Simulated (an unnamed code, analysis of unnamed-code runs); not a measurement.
## Cr_Li in LiF (Fm-3m), charge +2

One charge state (+2) of a substitutional impurity in LiF (Fm-3m), run in a cell of 64 host atoms with 1 Li taken out and 1 Cr put in.

Calculated with the unnamed code; plane-wave PAW DFT, LDA+U (2 eV); relaxation and single points of a defect supercell at fixed charge in a uniform background.

### 1. The structure

The cell holds 64 atoms: 31 Li, 32 F and 1 Cr. Its edges and angles: a = 7.818 Å, b = 7.818 Å, c = 7.818 Å, α = 90.0°, β = 90.0°, γ = 90.0°. It derives from LiF (space group Fm-3m). Nearest the centre at fractional (0.500, 0.500, 0.500): Cr57 at 0.00 Å, F63 at 1.95 Å, F62 at 1.95 Å, F61 at 1.95 Å, F31 at 1.95 Å, F46 at 1.95 Å, F53 at 1.95 Å, Li12 at 2.76 Å. The cell carries charge +2.

Screening for the image-charge correction: ε∞ = 2.11, ε0 = 7.43, computed on the host (DFPT, PBEsol, on the LDA cell), and a cell off the functional's own equilibrium shifts the ionic part.

The cell's shortest repeat is 7.8 Å.

The total moment is held at 3 μB.

### 2. Geometry, LDA+U (2 eV)

Each atom starts 0.05 Å or so off its site in a random direction: a symmetric start keeps its symmetry, and would miss off-centre moves and Jahn–Teller distortions. Forces are taken at the zone centre alone. The cell holds 2 electrons fewer than the neutral one, with a uniform background that keeps it neutral on the whole. The moment is locked at 3 μB to get this spin state; other moments, where tried, are runs of their own.

The input, qp2_M3.relax_smeared/input.yaml:

```yaml
crystal:
  lattice:
    - [7.81776848, 0.0, 0.0]
    - [0.0, 7.81776848, 0.0]
    - [0.0, 0.0, 7.81776848]
  atoms:
    - { symbol: Li, position: [0.0, 0.0, 0.0] }
    - { symbol: Li, position: [0.0, 0.25, 0.25] }
    - { symbol: Li, position: [0.25, 0.0, 0.25] }
    - { symbol: Li, position: [0.25, 0.25, 0.0] }
    - { symbol: F, position: [0.0, 0.0, 0.25] }
    - { symbol: F, position: [0.0, 0.25, 0.0] }
    - { symbol: F, position: [0.25, 0.0, 0.0] }
    - { symbol: F, position: [0.25, 0.25, 0.25] }
    - { symbol: Li, position: [0.0, 0.0, 0.5] }
    - { symbol: Li, position: [0.0, 0.25, 0.75] }
    - { symbol: Li, position: [0.25, 0.0, 0.75] }
    - { symbol: Li, position: [0.25, 0.25, 0.5] }
    - { symbol: F, position: [0.0, 0.0, 0.75] }
    - { symbol: F, position: [0.0, 0.25, 0.5] }
    - { symbol: F, position: [0.25, 0.0, 0.5] }
    - { symbol: F, position: [0.25, 0.25, 0.75] }
    - { symbol: Li, position: [0.0, 0.5, 0.0] }
    - { symbol: Li, position: [0.0, 0.75, 0.25] }
    - { symbol: Li, position: [0.25, 0.5, 0.25] }
    - { symbol: Li, position: [0.25, 0.75, 0.0] }
    - { symbol: F, position: [0.0, 0.5, 0.25] }
    - { symbol: F, position: [0.0, 0.75, 0.0] }
    - { symbol: F, position: [0.25, 0.5, 0.0] }
    - { symbol: F, position: [0.25, 0.75, 0.25] }
    - { symbol: Li, position: [0.0, 0.5, 0.5] }
    - { symbol: Li, position: [0.0, 0.75, 0.75] }
    - { symbol: Li, position: [0.25, 0.5, 0.75] }
    - { symbol: Li, position: [0.25, 0.75, 0.5] }
    - { symbol: F, position: [0.0, 0.5, 0.75] }
    - { symbol: F, position: [0.0, 0.75, 0.5] }
    - { symbol: F, position: [0.25, 0.5, 0.5] }
    - { symbol: F, position: [0.25, 0.75, 0.75] }
    - { symbol: Li, position: [0.5, 0.0, 0.0] }
    - { symbol: Li, position: [0.5, 0.25, 0.25] }
    - { symbol: Li, position: [0.75, 0.0, 0.25] }
    - { symbol: Li, position: [0.75, 0.25, 0.0] }
    - { symbol: F, position: [0.5, 0.0, 0.25] }
    - { symbol: F, position: [0.5, 0.25, 0.0] }
    - { symbol: F, position: [0.75, 0.0, 0.0] }
    - { symbol: F, position: [0.75, 0.25, 0.25] }
    - { symbol: Li, position: [0.5, 0.0, 0.5] }
    - { symbol: Li, position: [0.5, 0.25, 0.75] }
    - { symbol: Li, position: [0.75, 0.0, 0.75] }
    - { symbol: Li, position: [0.75, 0.25, 0.5] }
    - { symbol: F, position: [0.5, 0.0, 0.75] }
    - { symbol: F, position: [0.5, 0.25, 0.5] }
    - { symbol: F, position: [0.75, 0.0, 0.5] }
    - { symbol: F, position: [0.75, 0.25, 0.75] }
    - { symbol: Li, position: [0.5, 0.5, 0.0] }
    - { symbol: Li, position: [0.5, 0.75, 0.25] }
    - { symbol: Li, position: [0.75, 0.5, 0.25] }
    - { symbol: Li, position: [0.75, 0.75, 0.0] }
    - { symbol: F, position: [0.5, 0.5, 0.25] }
    - { symbol: F, position: [0.5, 0.75, 0.0] }
    - { symbol: F, position: [0.75, 0.5, 0.0] }
    - { symbol: F, position: [0.75, 0.75, 0.25] }
    - { symbol: Cr, position: [0.5, 0.5, 0.5], spin: 3.0 }
    - { symbol: Li, position: [0.5, 0.75, 0.75] }
    - { symbol: Li, position: [0.75, 0.5, 0.75] }
    - { symbol: Li, position: [0.75, 0.75, 0.5] }
    - { symbol: F, position: [0.5, 0.5, 0.75] }
    - { symbol: F, position: [0.5, 0.75, 0.5] }
    - { symbol: F, position: [0.75, 0.5, 0.5] }
    - { symbol: F, position: [0.75, 0.75, 0.75] }
  host:
    repeats: [2, 2, 2]
    atoms:
      - { symbol: Li, position: [0.0, 0.0, 0.0] }
      - { symbol: Li, position: [0.0, 0.5, 0.5] }
      # ... 6 more atoms of the perfect host
total_charge: 2
basis:
  ecutwfc: 420
  xc_grid: 2
hamiltonian:
  xc: lda
  hubbard: { sites: [{ species: Cr, l: d, u_eff: 2.0 }] }
kpoints:
  mp_grid: { grid: [1, 1, 1] }
magnetization:
  spin_polarized: true
  initial_magnetization: 3
  spin_locking: { lock_magnetization: hard }
scf:
  occupations: { method: fermi_dirac, width: 0.01 }
  max_iter: 60
output:
  forces: true
  charged_corrections:
    epsilon: 2.11
    static_epsilon: 7.43
    defect_position: [0.5, 0.5, 0.5]
relax:
  f_tol: 0.01
  max_steps: 80
  random_displacement: { amplitude: 0.05, seed: 8558 }
checkpoint:
  write: "../qp2_M3.relax_smeared.run"
  compress: false
  write_wavefunctions: true
  write_every: 100000
```

Command:

```sh
$ dft run input.yaml --threads 4 --pin off --max-ram 7536MiB --backend cpu --events-out ev --progress --plain --runs-dir out
```

Numbers of over 12 decimals in the logs are rounded to 6 here.

Log:

```text
[... repeated set-up lines and file paths are left out, and long positions are rounded to six places ...]
Li: projections on atomic orbitals take those of the free atom 1s2 2s1, of charge +0.00 (hamiltonian.pseudopotentials.projection_atoms); the dataset's partial waves leave at most 8.9e-11 of an orbital's norm unspanned inside its sphere
F: projections on atomic orbitals take those of the free atom [He] 2s2 2p5, of charge +0.00 (hamiltonian.pseudopotentials.projection_atoms); the dataset's partial waves leave at most 1.6e-8 of an orbital's norm unspanned inside its sphere
Cr: projections on atomic orbitals take those of the free atom [Ne] 3s2 3p6 3d5 4s1, of charge +0.00 (hamiltonian.pseudopotentials.projection_atoms); the dataset's partial waves leave at most 7.0e-7 of an orbital's norm unspanned inside its sphere
Engine: dft, aarch64-unknown-linux-gnu
Pseudopotentials: kind: paw
Pseudopotential: Li, paw, valence charge 3, recommended cutoff 420 eV (normal), Li.paw
Pseudopotential: F, paw, valence charge 7, recommended cutoff 420 eV (normal), F.paw
Pseudopotential: Cr, paw, valence charge 14, recommended cutoff 420 eV (normal), Cr.paw
Functional definition: SPW92
  exchange = slater_x
  correlation = pw_c
Crystal: 64 atoms, lattice volume = 477.802 Å³
Basis set: ecut = 420 eV, 9315 PW (Γ), exchange–correlation on 108×108×108 points (8 copies of the dense FFT grid, shifted against one another)
Bands: 230, of which v1, the nominal top of the filled ones, is band 165 counted from 1 (164 counted from 0)
Symmetry: 1 space group operations
k-points: 1
Non-local potential: Li, projectors of the file, l = 0: 3, l = 1: 2, l = 2: 1
Non-local potential: F, projectors of the file, l = 0: 2, l = 1: 2, l = 2: 1
Non-local potential: Cr, projectors of the file, l = 0: 3, l = 1: 2, l = 2: 3, l = 3: 1
PAW form: soft (Blöchl's): semilocal exchange-correlation on the pseudo side does not see the compensation charge
PAW frozen core: F, regenerated for the run's functional, and the local potential with it (the file was generated under x = pbe(κ = 0.804, μ = 0.219515), c = pbe(β = 0.066725))
PAW frozen core: Cr, regenerated for the run's functional, and the local potential with it (the file was generated under x = pbe(κ = 0.804, μ = 0.219515), c = pbe(β = 0.066725))
PAW one-centre angular grid: Li, 110 points (default); XC on 64 Gauss nodes
PAW one-centre angular grid: F, 110 points (default); XC on 64 Gauss nodes
PAW one-centre angular grid: Cr, 590 points (default); XC on 64 Gauss nodes
Initial density: superposition of atomic densities (chi_scale 0.1, normalization cell, long waves kept (reshape's long-wave potential 0.69 eV rms))
Starting moments: Σ|m| = 3 μB on 1 of 64 sites
Initial wavefunctions: pseudopotential atomic-orbital guess
Functional: x = slater, c = lda
SCF iter   1: F=—  HF=-35110.516968 eV  |F-HF|=—  |Δ(HF+E_count)|=         —  Δρ=1.76e-1 (↑1.00e-1 ↓1.76e-1)  dr2=5.55e2  dr2_m=7.14e0  M=3.000 μB ∫|m|=3.138 μB  β_m=0.30  ethr=3.10e-3  ⟨swp⟩=5.5  Hψ=1814  notcnv=0  defer=70
preconditioner: auto → Kerker (q_TF=auto, 2.564 Å⁻¹)  [metal: Δε(μ)=0.008 eV  Ē_g=19.844 eV  σ=0.010 eV  W_gap=0.20  n_scr=146 (ndim 8)  ℏωp=27.3 eV  f_vac=0.000  D(μ)=70.68/eV (n_scr^D=1140)]
spin=Collinear: Kerker preconditioning applied to the charge; magnetization (m = ρ↑ − ρ↓) channel mixes plain (no charge-response kernel on spin).
SCF iter   2: F=—  HF=-35091.620215 eV  |F-HF|=—  |Δ(HF+E_count)|=    1.89e1  Δρ=5.55e-2 (↑4.34e-2 ↓5.55e-2)  dr2=2.94e1  dr2_m=7.24e-1  M=3.000 μB ∫|m|=3.193 μB  β_m=0.27  ethr=3.10e-3  ⟨swp⟩=4.0  Hψ=1176  notcnv=0  defer=112
SCF iter   3: F=—  HF=-35087.156709 eV  |F-HF|=—  |Δ(HF+E_count)|=    4.46e0  Δρ=3.98e-2 (↑2.67e-2 ↓3.98e-2)  dr2=1.42e1  dr2_m=6.92e-1  M=3.000 μB ∫|m|=3.199 μB  β_m=0.63  ethr=3.10e-3  ⟨swp⟩=3.0  Hψ=816  notcnv=0  defer=116
SCF iter   4: F=—  HF=-35085.391599 eV  |F-HF|=—  |Δ(HF+E_count)|=    1.77e0  Δρ=1.25e-2 (↑7.22e-3 ↓1.25e-2)  dr2=2.27e0  dr2_m=1.17e-1  M=3.000 μB ∫|m|=3.184 μB  β_m=0.81  ethr=3.10e-3  ⟨swp⟩=3.0  Hψ=849  notcnv=0  defer=118
SCF iter   5: F=—  HF=-35085.186145 eV  |F-HF|=—  |Δ(HF+E_count)|=   2.05e-1  Δρ=8.10e-3 (↑5.85e-3 ↓8.10e-3)  dr2=1.05e0  dr2_m=1.49e-2  M=3.000 μB ∫|m|=3.177 μB  β_m=0.68  ethr=6.91e-4  ⟨swp⟩=2.0  Hψ=836  notcnv=0  defer=118
SCF iter   6: F=—  HF=-35084.997834 eV  |F-HF|=—  |Δ(HF+E_count)|=   1.88e-1  Δρ=5.46e-3 (↑2.80e-3 ↓5.46e-3)  dr2=6.06e-1  dr2_m=9.16e-3  M=3.000 μB ∫|m|=3.174 μB  β_m=0.74  ethr=3.18e-4  ⟨swp⟩=2.0  Hψ=704  notcnv=0  defer=118
SCF iter   7: F=—  HF=-35084.879653 eV  |F-HF|=—  |Δ(HF+E_count)|=   1.18e-1  Δρ=3.73e-3 (↑1.37e-3 ↓3.73e-3)  dr2=2.32e-1  dr2_m=9.22e-3  M=3.000 μB ∫|m|=3.188 μB  β_m=0.79  ethr=1.84e-4  ⟨swp⟩=2.5  Hψ=475  notcnv=0  defer=118
SCF iter   8: F=—  HF=-35084.828086 eV  |F-HF|=—  |Δ(HF+E_count)|=   5.16e-2  Δρ=2.35e-3 (↑8.61e-4 ↓2.35e-3)  dr2=9.01e-2  dr2_m=3.15e-3  M=3.000 μB ∫|m|=3.198 μB  β_m=0.76  ethr=7.04e-5  ⟨swp⟩=2.0  Hψ=544  notcnv=0  defer=118
SCF iter   9: F=—  HF=-35084.808458 eV  |F-HF|=—  |Δ(HF+E_count)|=   1.96e-2  Δρ=1.45e-3 (↑5.48e-4 ↓1.45e-3)  dr2=2.92e-2  dr2_m=1.19e-3  M=3.000 μB ∫|m|=3.208 μB  β_m=0.86  ethr=2.74e-5  ⟨swp⟩=2.5  Hψ=494  notcnv=0  defer=118
SCF iter  10: F=—  HF=-35084.799859 eV  |F-HF|=—  |Δ(HF+E_count)|=   8.60e-3  Δρ=1.43e-4 (↑1.43e-4 ↓1.29e-4)  dr2=2.27e-4  dr2_m=4.38e-6  M=3.000 μB ∫|m|=3.224 μB  β_m=0.82  ethr=8.88e-6  ⟨swp⟩=3.0  Hψ=694  notcnv=0  defer=118
SCF iter  11: F=—  HF=-35084.799815 eV  |F-HF|=—  |Δ(HF+E_count)|=   4.36e-5  Δρ=7.67e-5 (↑7.67e-5 ↓6.63e-5)  dr2=5.91e-5  dr2_m=5.90e-7  M=3.000 μB ∫|m|=3.225 μB  β_m=0.67  ethr=6.91e-8  ⟨swp⟩=2.0  Hψ=863  notcnv=0  defer=118
SCF iter  12: F=-35084.799800 eV  HF=-35084.799800 eV  |F-HF|=1.33e-7  |Δ(HF+E_count)|=   1.54e-5  Δρ=1.02e-5 (↑1.02e-5 ↓8.90e-6)  dr2=8.52e-7  dr2_m=1.17e-7  M=3.000 μB ∫|m|=3.224 μB  ethr=7.60e-10  ⟨swp⟩=2.0  Hψ=1389  notcnv=0
SCF 1 converged in 12 iterations: F = -35084.799800 eV  dr2 = 8.52e-7
  greatest PAW one-centre occupation: 1.000 electrons in one spin orbital (limit 2), on the Li atom at site 59 (counted from 0), in its partial waves of l = 0
relax step   1: F+E_penalty+E_count = -35084.79980022 eV  Δ(F+E_penalty+E_count) = +0.000e0 eV  max|allowed force component| = 2.118e0 eV/Å  Δτ_max = 0.0000 Å  (12 SCF iters, dr2 threshold 2.50e-6 eV, accepted)
[... the SCF cycles and remarks between the steps are left out from here to the last step ...]
relax step   2: F+E_penalty+E_count = -35086.07125817 eV  Δ(F+E_penalty+E_count) = -1.271e0 eV  max|allowed force component| = 1.191e0 eV/Å  Δτ_max = 0.0675 Å  (5 SCF iters, dr2 threshold 1.00e-4 eV, accepted)
relax step   3: F+E_penalty+E_count = -35086.76409715 eV  Δ(F+E_penalty+E_count) = -6.928e-1 eV  max|allowed force component| = 3.916e-1 eV/Å  Δτ_max = 0.1718 Å  (6 SCF iters, dr2 threshold 8.86e-5 eV, accepted)
relax step   4: F+E_penalty+E_count = -35086.85924649 eV  Δ(F+E_penalty+E_count) = -9.515e-2 eV  max|allowed force component| = 2.161e-2 eV/Å  Δτ_max = 0.0475 Å  (6 SCF iters, dr2 threshold 1.66e-5 eV, accepted)
relax step   5: F+E_penalty+E_count = -35086.85924746 eV  Δ(F+E_penalty+E_count) = -9.679e-7 eV  max|allowed force component| = 2.163e-2 eV/Å  Δτ_max = 0.0000 Å  (4 SCF iters, accepted)
SCF iter   1: F=—  HF=-35086.858938 eV  |F-HF|=—  |Δ(HF+E_count)|=         —  Δρ=2.43e-4 (↑2.43e-4 ↓2.35e-4)  dr2=5.51e-4  dr2_m=9.22e-6  M=3.000 μB ∫|m|=3.164 μB  β_m=0.30  ethr=2.35e-6  ⟨swp⟩=4.5  Hψ=956  notcnv=0  defer=118
SCF iter   2: F=—  HF=-35086.860036 eV  |F-HF|=—  |Δ(HF+E_count)|=   1.10e-3  Δρ=1.67e-4 (↑1.67e-4 ↓1.61e-4)  dr2=2.72e-4  dr2_m=4.47e-6  M=3.000 μB ∫|m|=3.164 μB  β_m=0.62  ethr=1.68e-7  ⟨swp⟩=1.0  Hψ=530  notcnv=0  defer=118
SCF iter   3: F=—  HF=-35086.859990 eV  |F-HF|=—  |Δ(HF+E_count)|=   4.59e-5  Δρ=3.50e-5 (↑3.50e-5 ↓3.40e-5)  dr2=2.02e-5  dr2_m=6.15e-8  M=3.000 μB ∫|m|=3.164 μB  β_m=0.59  ethr=8.28e-8  ⟨swp⟩=2.0  Hψ=495  notcnv=0  defer=118
SCF iter   4: F=—  HF=-35086.859985 eV  |F-HF|=—  |Δ(HF+E_count)|=   5.47e-6  Δρ=1.01e-5 (↑1.01e-5 ↓9.73e-6)  dr2=1.35e-6  dr2_m=1.64e-8  M=3.000 μB ∫|m|=3.164 μB  β_m=0.73  ethr=6.14e-9  ⟨swp⟩=2.5  Hψ=605  notcnv=0  defer=118
SCF iter   5: F=—  HF=-35086.859985 eV  |F-HF|=—  |Δ(HF+E_count)|=   9.96e-8  Δρ=7.98e-6 (↑7.98e-6 ↓6.79e-6)  dr2=7.23e-7  dr2_m=6.80e-9  M=3.000 μB ∫|m|=3.164 μB  β_m=0.61  ethr=4.10e-10  ⟨swp⟩=2.0  Hψ=671  notcnv=0  defer=118
SCF iter   6: F=-35086.859985 eV  HF=-35086.859985 eV  |F-HF|=8.00e-9  |Δ(HF+E_count)|=   1.62e-7  Δρ=1.55e-6 (↑1.55e-6 ↓1.42e-6)  dr2=2.81e-8  dr2_m=3.06e-10  M=3.000 μB ∫|m|=3.164 μB  ethr=3.04e-11  ⟨swp⟩=2.0  Hψ=1142  notcnv=0
SCF 6 converged in 6 iterations: F = -35086.859985 eV  dr2 = 2.81e-8
relax step   6: F+E_penalty+E_count = -35086.85998451 eV  Δ(F+E_penalty+E_count) = -7.370e-4 eV  max|allowed force component| = 2.198e-3 eV/Å  Δτ_max = 0.0042 Å  (6 SCF iters, accepted)
NSCF: frozen V_eff on 1 k-points
the band table was solved once a step of the walk had ended and its energy, with any forces and stress, was formed, with the checks that follow a solve (1525 applications of the Hamiltonian). They found nothing against the state; [...]
SCF converged after 6 iterations
Stability checked in part: among states of this total moment the steps that led to this state did not find it unstable. No probe was made; neither looks for a lower state of another moment (fixed_total_moment; see scf.lower_state_search)
Magnetization: 3.0000 μB (166.0000 up, 163.0000 down)
Absolute magnetization: 3.1746 μB (∫|ρ↑−ρ↓|, with the PAW one-centre terms)
Spin contamination: 0.0149 ħ² per cell (⟨S²⟩ above its minimum at these occupations)
Per-site moments (μB) at R_I (Å): [(-7.355853830868774e-7, 0.811002), (1.4959021730743304e-6, 0.797486), (1.4955042289001212e-6, 0.797514), [... 61 left out ...]
Free energy (F): -35086.859985 eV
Harris-Foulkes:  -35086.859985 eV  (|F-HF|=8.00e-9)
Internal energy: -35086.859985 eV  (E = F + TS)
E sigma→0 (E₀):  -35086.859985 eV
Fermi energy:    4.842578 (↑ 4.842578, ↓ 4.462826) eV
--- Per-component energies (eV) ---
  E_band       = -3760.403949
  E_kinetic    = 7651.101864
  E_local      = -21800.338529  (includes V_loc(G=0)·N_el)
  E_nonlocal   = 1492.577683
  E_hartree    = 7759.612991
  E_xc         = -2988.581367
  E_vxc        = -3870.927179  (∫ρ·V_xc dr)
  E_hubbard    = 1.039415  (on-site DFT+U / exact-exchange correction)
  E_vhub       = -2.177345  (the Hubbard potential's part of the band-sum identity)
  E_paw        = -7724.768492  (= ΣΔE_a)
  E_vpaw       = -2749.931914  (= ΣTr[D̂ρ^β])
  E_aug_tail   = 0.066447  (compensation charges beyond the density's cutoff)
  E_ewald      = -19481.559176
  E_core_change = 3.989180  (= ΣΔE_core)
  E_smearing   = -0.000000  (= −TS)
  E_closure    = -0.000000  (closes the sum)
  E_deformation_potential = 34.743288  (in the stress; not in F)
  Σ components = -35086.859985   (vs F -35086.859985, Δ=0.00e0)
--- Forces (eV/Å), atoms counted from 1 ---
  atom   1  Li     0.00072234     0.00060739     0.00088400
  atom   2  Li     0.00100818     0.00089073     0.00113275
  [... 9 atoms left out ...]
  atom  12  Li    -0.00111798     0.00089461    -0.00053404
  [... 6 atoms left out ...]
  atom  19  Li     0.00124983    -0.00007176     0.00100965
  [... 11 atoms left out ...]
  atom  31  F     -0.00050779    -0.00042251     0.00084716
  [... 2 atoms left out ...]
  atom  34  Li     0.00021775     0.00118574     0.00004765
  [... 11 atoms left out ...]
  atom  46  F      0.00077734    -0.00059618    -0.00057650
  [... 6 atoms left out ...]
  atom  53  F      0.00002770     0.00102645     0.00037680
  [... 3 atoms left out ...]
  atom  57  Cr     0.00072500     0.00002448     0.00118581
  [... 3 atoms left out ...]
  atom  61  F      0.00104679     0.00005656     0.00004574
  atom  62  F     -0.00058374     0.00042509     0.00123449
  atom  63  F      0.00049260    -0.00038429     0.00005753
  [... 1 atom left out ...]
  max |Σ_I F_I| component: 5.72e-5 eV/Å
--- Charged-cell corrections in eV (Makov–Payne, q = +2.000 e, ε = 7.430) ---
  F (periodic)     = -35086.859985  (uncorrected; the corrections below are reported, never added to it)
  E_corr1          = +1.406744  (monopole, q²α_M/2εL)
  F Makov-Payne    = -35085.453241  (F + E_corr1; no measured alignment; for a localised charge, not one spread in a band: unchecked)
  no potential alignment in this run, which stands beside a crystal: run the host's input off dft write-host-input, and read the two finished runs by dft place-levels (neither reads a slab, a wire or a sheet, whose cell leaves a vacuum)
--- Band table (eV) ---
  k-point 0 ↑: bands = ["-68.4775", "-40.1847", "-40.1846", "-40.1846", [... 222 left out ...] "19.3039", "19.5511", "19.7590", "19.8543"]
  k-point 0 ↓: bands = ["-65.5723", "-37.7943", "-37.7889", "-37.7886", [... 222 left out ...] "19.3084", "19.7590", "19.7616", "19.8686"]
Occupation matrices written to <dir>
--- The result so far, ahead of a search for a lower minimum behind the relaxation; the run's own can be another ---
--- Relaxed structure (6 steps of the walk, 6 accepted, 0 SCFs on fresh bases) ---
  F+E_penalty+E_count = -35086.85998451 eV   max|allowed force component| = 2.198e-3 eV/Å
  atoms:
    - { symbol: Li, position: [0.000690, -0.000301, 0.001121] }
    - { symbol: Li, position: [0.000674, 0.246998, 0.248421] }
    [... 9 atoms left out ...]
    - { symbol: Li, position: [0.237374, 0.236336, 0.501158] }
    [... 6 atoms left out ...]
    - { symbol: Li, position: [0.237326, 0.499713, 0.237765] }
    [... 11 atoms left out ...]
    - { symbol: F, position: [0.259594, 0.499742, 0.501097] }
    [... 2 atoms left out ...]
    - { symbol: Li, position: [0.500700, 0.236339, 0.237777] }
    [... 11 atoms left out ...]
    - { symbol: F, position: [0.500683, 0.258617, 0.501153] }
    [... 6 atoms left out ...]
    - { symbol: F, position: [0.500708, 0.499683, 0.260000] }
    [... 3 atoms left out ...]
    - { symbol: Cr, position: [0.500686, 0.499714, 0.501093] }
    [... 3 atoms left out ...]
    - { symbol: F, position: [0.500673, 0.499730, 0.742206] }
    - { symbol: F, position: [0.500726, 0.740816, 0.501083] }
    - { symbol: F, position: [0.741790, 0.499727, 0.501133] }
    [... 65 atoms left out ...]
```

The job ended after 34 s (4 threads of Arm Neoverse V2, shared host; peak memory 0.93 GiB; 2.1 min of CPU time).

The steps of the relaxation:

| step | energy less that of the first step (eV) | largest force component (eV/Å) |
| --- | --- | --- |
| 1 | 0.0000 | 2.1179 |
| 2 | -1.2715 | 1.1907 |
| 3 | -1.9643 | 0.3916 |
| 4 | -2.0594 | 0.0216 |
| 5 | -2.0594 | 0.0216 |
| 6 | -2.0602 | 0.0022 |

The atoms that moved most (Å, from the sites as typed, ahead of the random displacement, the mean shift of all atoms taken out):

| atom | dx | dy | dz | length |
| --- | --- | --- | --- | --- |
| Li19 | -0.105 | 0.000 | -0.105 | 0.148 |
| Li51 | 0.105 | 0.000 | -0.104 | 0.148 |
| Li34 | 0.000 | -0.105 | -0.104 | 0.148 |
| Li28 | -0.105 | 0.104 | 0.000 | 0.148 |
| Li12 | -0.104 | -0.105 | 0.000 | 0.148 |
| Li50 | 0.000 | 0.105 | -0.104 | 0.148 |
| Li44 | 0.104 | -0.104 | 0.000 | 0.148 |
| Li27 | -0.104 | 0.000 | 0.104 | 0.147 |

The largest force component ends at 0.0022 eV/Å, within the tolerance of 0.01 eV/Å. The energy fell by 2.06 eV, counted from the randomly displaced start.

Neighbours of Cr57 at the end:

| atom | distance (Å) |
| --- | --- |
| F31 | 1.885 |
| F53 | 1.885 |
| F46 | 1.885 |
| F62 | 1.885 |
| F63 | 1.885 |
| F61 | 1.885 |
| Li60 | 2.911 |
| Li42 | 2.911 |
| Li58 | 2.911 |
| Li50 | 2.911 |
| Li19 | 2.912 |
| Li12 | 2.912 |
| Li34 | 2.912 |
| Li27 | 2.912 |
| Li44 | 2.912 |
| Li28 | 2.912 |

(Part 1 of 2 ends here.)

[Logs are printed without paths, hosts, clocks, repeated set-up lines and the standing remarks that a program may print on its own settings, such as how far it seeks lower states.]

[Hosts, paths, dates, database ids (printed as entryN), source tags and the programs' standing remarks are cut or masked in the printed files.]

[A defect's name tells the site on which it was built; relaxed atoms can leave that site.]

[For some hosts the program warned that the k-mesh of the response run may be too coarse for force constants and the static dielectric constant; such warnings are not shown here.]
